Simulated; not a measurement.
## TlBr: valence-band photoemission

What would valence photoemission of TlBr look like, and what sets its shape?

Main program and level: unnamed code; DFT, PBE, plane-wave PAW, default files, scalar-relativistic, in the first sound run; inputs show where later runs differ.

### Step 1. Set-up

It takes space group Pm-3m (No. 221, cubic). Conventional cell: a = 3.980 Å, b = 3.980 Å, c = 3.980 Å, α = 90.00°, β = 90.00°, γ = 90.00°. Tl has 8 Br at 3.45 Å nearest. Nearest to Br lie 8 Tl at 3.45 Å. Farther neighbours and most contacts between anions are not listed.

As a file:

```cif
data_structure
_symmetry_space_group_name_H-M 'Pm-3m'
_symmetry_Int_Tables_number 221
_cell_length_a 3.9800
_cell_length_b 3.9800
_cell_length_c 3.9800
_cell_angle_alpha 90.000
_cell_angle_beta 90.000
_cell_angle_gamma 90.000
_cell_volume 63.04
loop_
_atom_site_label
_atom_site_type_symbol
_atom_site_symmetry_multiplicity
_atom_site_Wyckoff_symbol
_atom_site_fract_x
_atom_site_fract_y
_atom_site_fract_z
_atom_site_occupancy
Tl1 Tl 1 a 0.00000 0.00000 0.00000 1
Br1 Br 1 b 0.50000 0.50000 0.50000 1
```

### Step 2. The base run

First the ground state, then the DOS by atom and shell, which the cross sections turn into spectra. The DOS is taken on a denser mesh than the density.

Input file input.yaml:

```yaml
crystal:
  lattice:
    - [3.98, 0.0, 0.0]
    - [0.0, 3.98, 0.0]
    - [0.0, 0.0, 3.98]
  atoms:
    - { symbol: Tl, position: [0.0, 0.0, 0.0] }
    - { symbol: Br, position: [0.5, 0.5, 0.5] }
kpoints:
  mp_grid: { grid: [8, 8, 8] }
  band_path:
    path:
      - [[0.0, 0.0, 0.0], [0.0, 0.5, 0.0], [0.5, 0.5, 0.0], [0.0, 0.0, 0.0], [0.5, 0.5, 0.5], [0.0, 0.5, 0.0]]
      - [[0.5, 0.5, 0.5], [0.5, 0.5, 0.0]]
    npoints: 15
scf:
  occupations: { method: fermi_dirac, width: 0.02 }
  n_extra_bands: 8
hamiltonian:
  xc: pbe
  pseudopotentials: { kind: paw }
output:
  forces: true
  stress: true
  dos:
    projected: true
    de: 0.05
    e_range: [-36, 12]
    nscf_kmesh: { grid: [12, 12, 12] }
  fatbands: true
```

The run is started by

```bash
> dft run input.yaml --threads 2 --pin off --max-ram 4096MiB --backend cpu --events-out ev --progress --plain --runs-dir out
```

Numbers of over 12 decimals in the logs are rounded to 6 here.

Output:

```text
scf.n_extra_bands = 8 over 10 filled bands (N_el = 20.0): the run solves 18 bands
Engine: dft, aarch64-unknown-linux-gnu
Pseudopotentials: kind: paw
Pseudopotential: Tl, paw, valence charge 13, recommended cutoff 420 eV (normal), Tl.paw
Pseudopotential: Br, paw, valence charge 7, recommended cutoff 420 eV (normal), Br.paw
Functional definition: PBE
  parameter kappa = 0.804
  parameter beta = 0.066725
  exchange = pbe_x(kappa = kappa, mu = beta*pi^2/3)
  correlation = pbe_c(beta = beta)
Crystal: 2 atoms, lattice volume = 63.045 Å³
Basis set: ecut = 420 eV, 1237 PW (Γ), exchange–correlation on 54×54×54 points (8 copies of the dense FFT grid, shifted against one another)
Bands: 18, of which v1, the nominal top of the filled ones, is band 10 counted from 1 (9 counted from 0)
Symmetry: 48 space group operations
Space group: Pm-3m (ITA 221), of the structure as read, at distance tolerance 4.0e-5 Å
k-points: 35 of 512
Non-local potential: Tl, projectors of the file, l = 0: 2, l = 1: 2, l = 2: 2, l = 3: 1
Non-local potential: Br, projectors of the file, l = 0: 2, l = 1: 2, l = 2: 2
PAW form: soft (Blöchl's): semilocal exchange-correlation on the pseudo side does not see the compensation charge
PAW one-centre angular grid: Tl, 590 points (default); XC on 64 Gauss nodes
PAW one-centre angular grid: Br, 110 points (default); XC on 64 Gauss nodes
Initial density: superposition of atomic densities (neutral atoms: chi_scale 0, normalization atom), corrected by the library's trained network
Initial wavefunctions: pseudopotential atomic-orbital guess
Functional: x = pbe(κ = 0.804, μ = 0.219515), c = pbe(β = 0.066725)
SCF iter   1: F=—  HF=-14228.994299 eV  |F-HF|=—  |Δ(HF+E_count)|=         —  Δρ=6.87e-4  dr2=4.33e-4  ethr=1.77e-3  ⟨swp⟩=7.2  Hψ=3458  notcnv=0  defer=2
preconditioner: auto → Resta (q_TF=auto, 2.253 Å⁻¹)  ε∞=2.7  [insulator: Δε(μ)=1.850 eV  Ē_g=16.212 eV  σ=0.020 eV  W_gap=1.00  n_scr=18 (ndim 8)  ℏωp=20.9 eV  f_vac=0.000  D(μ)=0.00/eV (n_scr^D=0)  ε∞_Penn≈2.7]
SCF iter   2: F=—  HF=-14228.994134 eV  |F-HF|=—  |Δ(HF+E_count)|=   1.64e-4  Δρ=7.45e-4  dr2=6.92e-4  ethr=2.16e-6  ⟨swp⟩=3.5  Hψ=1629  notcnv=0  defer=75
SCF iter   3: F=—  HF=-14228.994020 eV  |F-HF|=—  |Δ(HF+E_count)|=   1.14e-4  Δρ=4.97e-4  dr2=3.10e-4  ethr=2.16e-6  ⟨swp⟩=1.0  Hψ=528  notcnv=0  defer=75
SCF iter   4: F=—  HF=-14228.993967 eV  |F-HF|=—  |Δ(HF+E_count)|=   5.33e-5  Δρ=3.32e-4  dr2=1.40e-4  ethr=1.55e-6  ⟨swp⟩=1.0  Hψ=528  notcnv=0  defer=75
SCF iter   5: F=—  HF=-14228.993936 eV  |F-HF|=—  |Δ(HF+E_count)|=   3.05e-5  Δρ=2.14e-4  dr2=4.93e-5  ethr=7.00e-7  ⟨swp⟩=1.0  Hψ=528  notcnv=0  defer=75
SCF iter   6: F=—  HF=-14228.993979 eV  |F-HF|=—  |Δ(HF+E_count)|=   4.23e-5  Δρ=2.59e-4  dr2=6.94e-5  ethr=2.46e-7  ⟨swp⟩=2.0  Hψ=878  notcnv=0  defer=75
SCF iter   7: F=—  HF=-14228.993966 eV  |F-HF|=—  |Δ(HF+E_count)|=   1.30e-5  Δρ=1.47e-4  dr2=2.53e-5  ethr=2.46e-7  ⟨swp⟩=1.0  Hψ=538  notcnv=0  defer=75
SCF iter   8: F=—  HF=-14228.993960 eV  |F-HF|=—  |Δ(HF+E_count)|=   5.54e-6  Δρ=7.53e-5  dr2=6.62e-6  ethr=1.26e-7  ⟨swp⟩=1.0  Hψ=528  notcnv=0  defer=75
SCF iter   9: F=—  HF=-14228.993959 eV  |F-HF|=—  |Δ(HF+E_count)|=   1.49e-6  Δρ=3.38e-5  dr2=1.36e-6  ethr=3.31e-8  ⟨swp⟩=1.4  Hψ=613  notcnv=0  defer=75
SCF iter  10: F=-14228.993958 eV  HF=-14228.993958 eV  |F-HF|=4.67e-10  |Δ(HF+E_count)|=   3.61e-7  Δρ=7.58e-7  dr2=2.99e-10  ethr=5.00e-10  ⟨swp⟩=7.7  Hψ=3218  notcnv=0
SCF 1 converged in 10 iterations: F = -14228.993958 eV  dr2 = 2.99e-10
  greatest PAW one-centre occupation: 0.967 electrons in one spin orbital (limit 2), on the Tl atom at site 0 (counted from 0), in its partial waves of l = 2
NSCF: frozen V_eff on 92 k-points
NSCF: frozen V_eff on 84 k-points
SCF converged after 10 iterations
Free energy (F): -14228.993958 eV
Harris-Foulkes:  -14228.993958 eV  (|F-HF|=4.67e-10)
Internal energy: -14228.993958 eV  (E = F + TS)
E sigma→0 (E₀):  -14228.993958 eV
Fermi energy:    6.083261 eV
--- Per-component energies (eV) ---
  E_band       = -41.558766
  E_kinetic    = 464.728894
  E_local      = -1221.567137  (includes V_loc(G=0)·N_el)
  E_nonlocal   = 388.123963
  E_hartree    = 426.822747
  E_xc         = -495.611814
  E_vxc        = -245.783761  (∫ρ·V_xc dr)
  E_paw        = -12408.540015  (= ΣΔE_a)
  E_vpaw       = -280.705950  (= ΣTr[D̂ρ^β])
  E_aug_tail   = 0.000033  (compensation charges beyond the density's cutoff)
  E_ewald      = -1382.950630
  E_smearing   = -0.000000  (= −TS)
  E_closure    = -0.000000  (closes the sum)
  Σ components = -14228.993958   (vs F -14228.993958, Δ=0.00e0)
--- Forces (eV/Å), atoms counted from 1 ---
  atom   1  Tl    -0.00000000    -0.00000000     0.00000000
  atom   2  Br     0.00000000     0.00000000     0.00000000
  max |Σ_I F_I| component: 5.95e-30 eV/Å
--- Stress (GPa, compression-positive) ---
        1.228906       0.000000       0.000000
        0.000000       1.228906      -0.000000
        0.000000       0.000000       1.228906
  P = ⅓ Tr σ = 1.2289 GPa (12.289 kbar)
--- Band table (eV; the first three rows and the last of 35) ---
  k-point 0: bands = [... 6 lower, 0.5103, 3.8466, 3.8466, 3.8466, 12.1626, 12.1626, 12.3811, 12.3811, ... 4 higher]
  k-point 1: bands = [... 6 lower, 0.3747, 3.9131, 3.9131, 3.9331, 10.9158, 12.1624, 12.1624, 12.2598, ... 4 higher]
  k-point 2: bands = [... 6 lower, 0.0542, 4.0822, 4.0822, 4.2319, 9.2341, 11.6403, 11.6403, 12.5383, ... 4 higher]
  k-point 34: bands = [... 6 lower, 2.4097, 3.2295, 3.2295, 3.2295, 7.2950, 7.2950, 7.2950, 17.9620, ... 4 higher]
```

Run time: 3.9 s. Hardware: 2 threads of Arm Neoverse V2, shared host; peak memory 0.32 GiB.

In the SCF lines HF is the Harris–Foulkes energy and dr2 the Hartree energy of the density residual, in eV; the loop may stop once dr2 is under the threshold and the program's other checks hold. Hψ counts applications of the Hamiltonian.

Numbers from this step:

| Property | Result |
| --- | --- |
| free energy | -14228.9940 eV |
| Fermi energy | 6.083 eV |
| symmetry operations | 48 |
| pressure | 1.229 GPa |
| gap on the k-mesh | 1.856 eV |
| zero of energy | valence-band maximum |
| share of occupied states in no projected shell | 0.0014 of the occupied states in the window |
| gap on the path | 1.855 eV |
| least direct gap on the path | 1.855 eV |
| valence top on path | 0 eV |

The electronic bands at the labelled points (eV, zero at the valence-band maximum; v1 is the highest filled band, c1 the lowest empty one):

```tsv
point	v4	v3	v2	v1	c1	c2	c3
Γ	-4.64	-1.31	-1.31	-1.31	7.01	7.01	7.23
0.47 of the way	-5.05	-1.10	-1.10	-0.98	4.30	6.56	6.56
X	-5.54	-0.81	-0.81	0.00	1.86	5.76	5.76
0.47 of the way	-5.07	-2.00	-0.99	-0.77	3.26	5.15	6.31
M	-3.74	-2.94	-2.94	-0.72	4.87	4.87	7.38
0.47 of the way	-4.96	-2.27	-0.90	-0.44	3.55	5.37	6.49
Γ	-4.64	-1.31	-1.31	-1.31	7.01	7.01	7.23
0.47 of the way	-4.80	-1.81	-1.81	-0.44	4.68	4.68	4.81
R	-2.75	-1.93	-1.93	-1.93	2.14	2.14	2.14
0.53 of the way	-4.60	-2.02	-1.38	-1.29	3.63	3.65	6.07
X	-5.54	-0.81	-0.81	0.00	1.86	5.76	5.76
jump to R	-2.75	-1.93	-1.93	-1.93	2.14	2.14	2.14
0.47 of the way	-3.29	-2.45	-2.45	-1.45	3.28	3.28	3.90
M	-3.74	-2.94	-2.94	-0.72	4.87	4.87	7.38
```

Of the projections kept (Tl s, Tl p, Tl d, Br s, Br p, not projected), the largest for each band there; the rest of the weight can lie on other orbitals:

```tsv
point	v4	v3	v2	v1	c1	c2	c3
Γ	Tl s 0.91	Br p 0.92	Br p 0.92	Br p 0.92	not projected 1.00	not projected 1.00	Tl p 0.91
X	Tl s 0.67	Br p 0.99	Br p 0.99	Br p 0.67	Tl p 0.79	Tl p 0.93	Tl p 0.93
M	Tl s 0.99	Br p 0.70	Br p 0.70	Br p 1.00	Tl p 0.69	Tl p 0.69	Tl p 0.99
Γ	Tl s 0.91	Br p 0.92	Br p 0.92	Br p 0.92	not projected 1.00	not projected 1.00	Tl p 0.91
R	Tl s 1.00	Br p 0.98	Br p 0.98	Br p 0.98	Tl p 0.99	Tl p 0.99	Tl p 0.99
X	Tl s 0.67	Br p 0.99	Br p 0.99	Br p 0.67	Tl p 0.79	Tl p 0.93	Tl p 0.93
```

The electronic bands as a text plot (rows in eV, shown from -8.0 to 7.4 only):

```
    7.1 |+++         ++++++    +++++                            +
    6.4 |   ++     ++      ++++ +   +                +++       +
    5.8 | +   +++++          ++++   +++             +   ++
    5.1 |  +       ++++++++++  +     + + +         +   ++     + +
    4.5 |   +         + ++    +       +++++       +   +      + +
    3.9 |            +    ++++             +        ++       ++
    3.2 |    +     ++                     +++    +++ +      +
    2.6 |     +   +                         +++ +++   ++  ++
    1.9 |      +++                            +++       +++
    1.3 |
    0.7 |
    0.0 |      ***                    **                **
   -0.6 |    *******************    **  **            ****     **
   -1.3 |*****   ** *     ** *********    *         *****   ***
   -1.9 |          ***       ***      ****************    **
   -2.6 |            ********                 **          * ****
   -3.2 |              ***                  **  **         ***  *
   -3.8 |              ***                **      **          ***
   -4.5 |**          **   **    ****     *          *
   -5.1 |  ****   ***       ****    *****            ***
   -5.8 |      ***                                      **
   -6.4 |
   -7.0 |
   -7.7 |
         Γ      X      M          Γ            R        X|R     M
```

The DOS has structure finer than the step of the table below, so its rows give means over 1 eV, whole bins alone (the curve runs from -15.2 to 12.0 eV). Peaks (eV: height): total -10.0: 71.3; Tl 5d -10.0: 70.9; Br 4p -5.0: 0.596, -2.2: 2.22, -1.0: 3.44, -0.4: 1.92; Tl 6s -5.0: 2.02, -0.4: 0.527; Tl 6p -13.5: 0.967, -2.2: 0.513, 3.7: 1.86, 6.3: 2.58.

DOS against E, zero at the valence-band maximum; means over each step; values in states/eV/cell:

```tsv
E (eV)	total	Tl 5d	Br 4p	Tl 6s	Tl 6p	Br 4s
-14	0.680	0.00248	5.9e-4	0.00986	0.0893	0.578
-13	1.32	0.0140	6.0e-4	0.00169	0.102	1.20
-12	0	0	0	0	0	0
-11	0	0	0	0	0	0
-10	10.00	9.95	0.0216	0.00318	0.00758	0.0172
-9	0	0	0	0	0	0
-8	0	0	0	0	0	0
-7	0	0	0	0	0	0
-6	0.00734	0	0.00228	0.00487	1.0e-4	1.9e-5
-5	1.39	0.00492	0.304	0.935	0.107	0.0342
-4	0.525	0.00146	0.0943	0.363	0.0632	0.00220
-3	0.380	8.6e-4	0.225	0.0716	0.0811	0.00125
-2	2.33	0.0109	1.82	0.142	0.331	0.0140
-1	2.83	0.00867	2.44	0.244	0.111	0.00664
0	0.547	7.5e-4	0.413	0.120	0.00985	0.00185
1	0	0	0	0	0	0
2	0.0899	0	0.00500	0.00101	0.0745	0.00744
3	0.922	0.00106	0.101	0.0151	0.725	0.0492
4	1.67	0.00194	0.235	0.0344	1.26	0.0633
5	1.29	0.00135	0.165	0.0223	1.02	0.0107
6	1.73	0.00104	0.113	0.0235	1.47	0.00657
7	0.327	0	0.0110	0.00161	0.270	2.3e-4
8	0.627	0	0.00242	2.3e-4	0.0234	2.7e-4
9	1.10	0	0.00589	1.4e-4	0.0150	3.5e-4
10	0.750	0	0.00325	2.3e-4	0.0108	6.5e-4
11	2.66	1.2e-4	0.0107	0.00356	0.0439	0.00179
```

This run's widths, added to any smearing of the DOS itself: Gaussian 0.3 eV, Lorentzian 0.2 eV. Intensity against binding energy, zero at the valence-band maximum; values in % of the maximum within 13 eV:

```tsv
binding energy (eV)	150 eV	1486.7 eV	2150 eV	5414.7 eV
-1.0	0.112	0.0819	0.0719	0.0661
-0.5	0.200	0.144	0.125	0.113
0.0	0.771	0.543	0.466	0.429
0.5	3.70	2.58	2.20	1.99
1.0	6.97	4.82	4.03	3.31
1.5	5.75	4.00	3.37	2.85
2.0	4.89	3.42	2.90	2.49
2.5	2.71	1.91	1.63	1.41
3.0	0.679	0.500	0.446	0.469
3.5	0.475	0.378	0.367	0.513
4.0	0.772	0.619	0.614	0.917
4.5	1.33	1.04	1.03	1.54
5.0	2.44	1.85	1.83	2.76
5.5	0.703	0.553	0.541	0.750
6.0	0.221	0.192	0.189	0.220
6.5	0.206	0.189	0.187	0.200
7.0	0.244	0.231	0.229	0.237
7.5	0.328	0.316	0.314	0.320
8.0	0.493	0.481	0.480	0.484
8.5	0.862	0.850	0.849	0.853
9.0	1.97	1.96	1.96	1.97
9.5	9.82	9.80	9.80	9.81
10.0	99.0	99.0	99.0	99.0
10.5	8.90	8.88	8.88	8.89
11.0	1.93	1.90	1.90	1.91
11.5	0.913	0.858	0.857	0.875
12.0	0.636	0.536	0.534	0.567
12.5	0.731	0.486	0.483	0.563
13.0	3.02	1.45	1.43	1.95
13.5	17.7	7.90	7.80	11.0
14.0	1.83	0.872	0.862	1.18
14.5	0.448	0.249	0.246	0.313
15.0	0.232	0.144	0.142	0.172
```

Maxima picked by a test of local sharpness, so broad peaks and shoulders can be missing; peaks within 0.45 eV of a curve's cut are left out. Valence peaks, by row:

```tsv
photon energy (eV)	binding energy (eV)	height (% of the maximum within 13 eV)	main shell	its share (%)
150	13.47	18.27	Br 4s	97.79
150	9.972	100	Tl 5d	99.66
150	1.072	7.077	Br 4p	94.52
1487	13.47	8.167	Br 4s	94.65
1487	9.972	100	Tl 5d	99.82
1487	1.072	4.895	Br 4p	92.93
2150	13.47	8.059	Br 4s	94.37
2150	9.972	100	Tl 5d	99.83
2150	1.072	4.097	Br 4p	90.96
5415	13.47	11.41	Br 4s	94.98
5415	9.972	100	Tl 5d	99.79
```

Shapes are the site's partial DOS without matrix elements, which overweights lines from ligand s bands. Table of intensity by emission energy less the core level's binding energy, zero at the valence-band maximum; read off at these points; values in % of the unpolarised maximum:

```tsv
emission energy less the core level's binding energy (eV)	Br K-beta valence	Br L3-N1
-15.00	1.21	11.7
-14.50	1.32	22.8
-14.00	1.44	53.5
-13.50	1.58	99.3
-13.00	1.73	63.2
-12.50	1.91	26.5
-12.00	2.13	13.1
-11.50	2.41	7.72
-11.00	2.76	5.17
-10.50	3.19	3.99
-10.00	3.62	3.55
-9.50	3.99	2.56
-9.00	4.40	1.82
-8.50	4.98	1.42
-8.00	5.80	1.17
-7.50	6.95	1.01
-7.00	8.55	0.921
-6.50	10.8	0.910
-6.00	14.1	1.05
-5.50	18.4	1.59
-5.00	22.9	2.38
-4.50	27.1	1.79
-4.00	32.4	1.06
-3.50	41.1	0.770
-3.00	55.1	0.749
-2.50	73.2	0.961
-2.00	90.2	1.16
-1.50	99.5	1.06
-1.40	99.9	1.01
-1.00	96.3	0.824
-0.50	80.5	0.629
0.00	59.7	0.429
0.50	41.7	0.300
1.00	29.2	0.238
```

Recipe: projected DOS times atomic cross section and asymmetry factor (linear light, 30° from the polarisation), occupied states only, Fermi edge at 77 K, a Lorentzian width of 0.2 eV growing by 0 eV per eV of binding energy, and a resolution of 0.3 eV. Curves are cut 10 eV under the photon energy, above any shell that the free atom's threshold puts out of reach, or at the lower edge of the window: 15.2 eV at 150 eV, 15.2 eV at 1486.7 eV, 15.2 eV at 2150 eV and 15.2 eV at 5414.7 eV. Matrix elements of the solid and inelastic losses aren't modelled, nor non-dipole terms, which matter above 3 keV.

Share of each shell in the spectrum's area (%), by photon energy:

```tsv
shell	150 eV	1486.7 eV	2150 eV	5414.7 eV
Tl 6s	2.2	2.2	2.5	4.7
Tl 5d	67.7	78.0	79.7	77.3
Br 4s	14.0	7.0	7.0	9.7
Br 4p	15.8	12.4	10.3	7.4
```

At this level the gap is 1.86 eV on the path.

(Continued in part 2 of 3.)

[Logs are printed without paths, hosts, clocks, repeated set-up lines and the standing remarks that a program may print on its own settings, such as how far it seeks lower states.]

[Hosts, paths, dates, database ids (printed as entryN), source tags and the programs' standing remarks are cut or masked in the printed files.]

[Maps of the electrostatic potential energy from the program leave out the sawtooth potential of an applied field or a dipole correction, so their vacuum need not be flat; work functions include it.]

[Peak lists hold at most the 14 tallest peaks of each spectrum; further lines can be left out.]
